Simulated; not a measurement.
# Collinear magnetic orders of GdCd2, part 2 of 2

Wanted: the moments of GdCd2 and the energy of each order that was tried.

Plane-wave spin-polarised DFT; first run at PBEsol with U = 6 eV on Gd f; each input names its own settings.

So far, largest site moment (μB): step 2 (start 1: ferro +) 7.32; step 3 (order 2, typed as antiferro q=(0,0,1/2) +−) 7.19.

## (4) Start 3: antiferro q=(0,1/2,1/2) +−

Level of this step: PBEsol with U = 6 eV on Gd f; plane-wave spin-polarised DFT, collinear, default PAW files, self-consistent single point.

A self-consistent run from these starting moments shows which magnetic state they lead to.

This order needs a doubled cell of 6 atoms.

This run holds the same structure in another cell (b 4.965 → 9.929 Å, c 6.962 → 6.063 Å, α 90.0 → 35.0°, β 90.0 → 114.2°).

Contents of input.yaml:

```yaml
crystal:
  lattice:
    - [4.9646396048, 0.0, 0.0]
    - [-4.9646396048, 8.5990080368, 0.0]
    - [-2.4823198024, 4.2995040184, 3.4808024]
  atoms:
    - { symbol: Gd, position: [0.0, 0.0, 0.0], spin: 7.0 }
    - { symbol: Gd, position: [0.0, 0.5, 0.0], spin: -7.0 }
    - { symbol: Cd, position: [0.66666667, 0.916666665, 0.5] }
    - { symbol: Cd, position: [0.66666667, 0.416666665, 0.5] }
    - { symbol: Cd, position: [0.33333333, 0.083333335, 0.5] }
    - { symbol: Cd, position: [0.33333333, 0.583333335, 0.5] }
magnetization:
  spin_polarized: true
kpoints:
  mp_grid: { grid: [11, 11, 11] }
hamiltonian:
  xc: pbesol
  hubbard:
    sites: [{ species: Gd, l: f, u_eff: 6.0 }]
    projectors: ortho-atomic
scf:
  occupations: { method: fermi_dirac, width: 0.1 }
  lower_state_search: "off"
checkpoint:
  write: ground.run
  compress: false
  write_wavefunctions: false
  write_every: 100000
```

Launch:

```sh
dft run input.yaml --threads 4 --pin off --max-ram 8192MiB --backend cpu --events-out ev --progress --plain --runs-dir out
```

Numbers of over 12 decimals in the logs are rounded to 6 here.

The log of the run:

```text
[...]
Crystal: 6 atoms, lattice volume = 148.599 Å³
Basis set: ecut = 420 eV, 2917 PW (Γ)
Bands: 78, of which v1, the nominal top of the filled ones, is band 58 counted from 1 (57 counted from 0)
Symmetry: 8 space group operations
[...]
k-points: 216 of 1331
[...]
Starting moments: Σ|m| = 14 μB on 2 of 6 sites
[...]
Per-site moments (μB) at R_I (Å): [(7.210945, 1.383252), (-7.210945, 1.383252), (1.5803060282154357e-16, 1.182364), (-6.901378958198481e-17, 1.182364), (3.695972328159898e-16, 1.182364), (-4.1891589460917174e-16, 1.182364)]
Free energy (F): -51193.999052 eV
[...]
Internal energy: -51193.847679 eV  (E = F + TS)
E sigma→0 (E₀):  -51193.923366 eV
Entropy (-TS):   -0.151373 eV (-25.229 meV/atom)
Fermi energy:    13.718262 eV
[...]
Occupation matrices written to <dir>
[key lines of the parts left out:]
SCF converged after 17 iterations
Magnetization: 0.0000 μB (58.0000 up, 58.0000 down)
```

Run time: 69 s. Hardware: 4 threads of Arm Neoverse V1, shared host; peak memory 3.4 GiB; 4.4 min of CPU time.

Site moment by atom:

```tsv
atom	site moment (μB)
Gd1	7.21
Gd2	-7.21
Cd3	0.00
Cd4	0.00
Cd5	0.00
Cd6	0.00
```

The run ends antiferromagnetic, with moments up to 7.21 μB, 12.5 meV an atom above the first run in free energy.

## (5) Order 4, typed as antiferro q=(0,1/2,0) +−

The cell is doubled to 6 atoms to hold this order.

This run holds the same structure in another cell (c 6.063 → 3.481 Å, α 35.0 → 90.0°, β 114.2 → 90.0°).

input.yaml, the sections that differ from step 4:

```yaml
crystal:
  lattice:
    - [4.9646396048, 0.0, 0.0]
    - [-4.9646396048, 8.5990080368, 0.0]
    - [0.0, 0.0, 3.4808024]
  atoms:
    - { symbol: Gd, position: [0.0, 0.0, 0.0], spin: 7.0 }
    - { symbol: Gd, position: [0.0, 0.5, 0.0], spin: -7.0 }
    - { symbol: Cd, position: [0.66666667, 0.166666665, 0.5] }
    - { symbol: Cd, position: [0.66666667, 0.666666665, 0.5] }
    - { symbol: Cd, position: [0.33333333, 0.333333335, 0.5] }
    - { symbol: Cd, position: [0.33333333, 0.833333335, 0.5] }
kpoints:
  mp_grid: { grid: [10, 5, 12] }
# magnetization, hamiltonian, scf, checkpoint: as in step 4
```

The log of the run:

```text
[...]
Crystal: 6 atoms, lattice volume = 148.599 Å³
Basis set: ecut = 420 eV, 2919 PW (Γ)
Bands: 78, of which v1, the nominal top of the filled ones, is band 58 counted from 1 (57 counted from 0)
Symmetry: 8 space group operations
[...]
k-points: 126 of 600
[...]
Starting moments: Σ|m| = 14 μB on 2 of 6 sites
[...]
Per-site moments (μB) at R_I (Å): [(7.309630, 1.383252), (-7.309630, 1.383252), (0.00415868, 1.182364), (-0.00415868, 1.182364), (-0.00415868, 1.182364), (0.00415868, 1.182364)]
Free energy (F): -51194.056067 eV
[...]
Internal energy: -51193.914547 eV  (E = F + TS)
E sigma→0 (E₀):  -51193.985307 eV
Entropy (-TS):   -0.141520 eV (-23.587 meV/atom)
Fermi energy:    13.705624 eV
[...]
Occupation matrices written to <dir>
[key lines of the parts left out:]
SCF converged after 18 iterations
Magnetization: 0.0000 μB (58.0000 up, 58.0000 down)
```

The job ended after 48 s (4 threads; peak memory 2.2 GiB).

The run ends antiferromagnetic, with moments up to 7.31 μB, 3.01 meV an atom above the first run in free energy.

## (6) Ranking

Lowest of the starts tried; no proof of the ground state. Ranking, by row:

```tsv
typed order	final state	order kept	energy over the lowest (meV an atom)	energy (meV a magnetic atom)	largest moment (μB)	net moment (μB a cell)	atoms
ferro +	ferromagnetic	yes	0	0	7.322	7.658	3
antiferro q=(0,1/2,0) +-	antiferromagnetic	yes	3.008	9.023	7.31	0	6
antiferro q=(0,1/2,1/2) +-	antiferromagnetic	yes	12.51	37.53	7.211	0	6
antiferro q=(0,0,1/2) +-	antiferromagnetic	yes	14.89	44.66	7.188	0	6
```

## (7) Against a Heisenberg model

Couplings from a run on the lowest state (constrained moments), the nearest shells, then any above a tenth of the largest J:

```tsv
pair	distance (Å)	mean J (meV)	range within the shell (meV)
Gd–Gd	3.48	7.14	0
Gd–Gd	4.96	0.306	0
Gd–Gd	6.06	0.480	0
Gd–Gd	6.96	-0.600	0
Gd–Gd	8.55	0.0877	0
Gd–Gd	8.60	-0.407	0
Gd–Gd	9.28	0.0636	0
Gd–Gd	9.93	-0.160	0
```

With E = −Σ J e·e over ordered pairs, summed pair by pair out to 11.06 Å, the orders cost (meV a magnetic atom):

```tsv
typed order	self-consistent	from the couplings
ferro +	0.0	0.0
antiferro q=(0,1/2,0) +-	9.0	10.3
antiferro q=(0,1/2,1/2) +-	37.5	30.9
antiferro q=(0,0,1/2) +-	44.7	38.0
```

## (8) Summary of results

```json
{
  "lowest state found": "ferromagnetic (typed ferro +)",
  "largest site moment in that state": "7.32 μB",
  "net moment a cell in that state": "7.66 μB",
  "next state": "antiferromagnetic, 9.02 meV a magnetic atom higher"
}
```

Of the runs that finished, the ferromagnetic state from the start «ferro +» lies lowest, with moments up to 7.32 μB, 9.0 meV a magnetic atom below the next, an antiferromagnetic state. The moments on Gd change by no more than 2 % between the orders, so they keep their size. The couplings rank the orders as the self-consistent runs do; the largest miss is 6.67 meV, on an order at 44.7 meV.

**Limits.** The k meshes of the cells are not all equivalent, which blurs small differences. Only free energies at a smearing of 0.1 eV are compared; with states at the Fermi level the differences shift at zero width. Only 4 distinct collinear end states were compared; further patterns, canted and longer-period orders are not in the ranking. The cell is a computed entry of a database, at its computed volume; whether it is the phase that this substance takes at low temperature was not checked, so the results belong to this structure alone. The program's own search for lower states was off in the run that this rests on. The 4f shell is half filled, so it carries no orbital moment to first order.

[Logs and program files are shortened in this print: banners, set-up blocks, solver, clock and traceback lines can be left out without a mark of their own.]

[Logs are printed without paths, hosts, clocks, repeated set-up lines and the standing remarks that a program may print on its own settings, such as how far it seeks lower states.]

[Hosts, paths, dates, database ids (printed as entryN), source tags and the programs' standing remarks are cut or masked in the printed files.]

[Where a cell is said to come from a database of computed structures, the database is the Materials Project.]
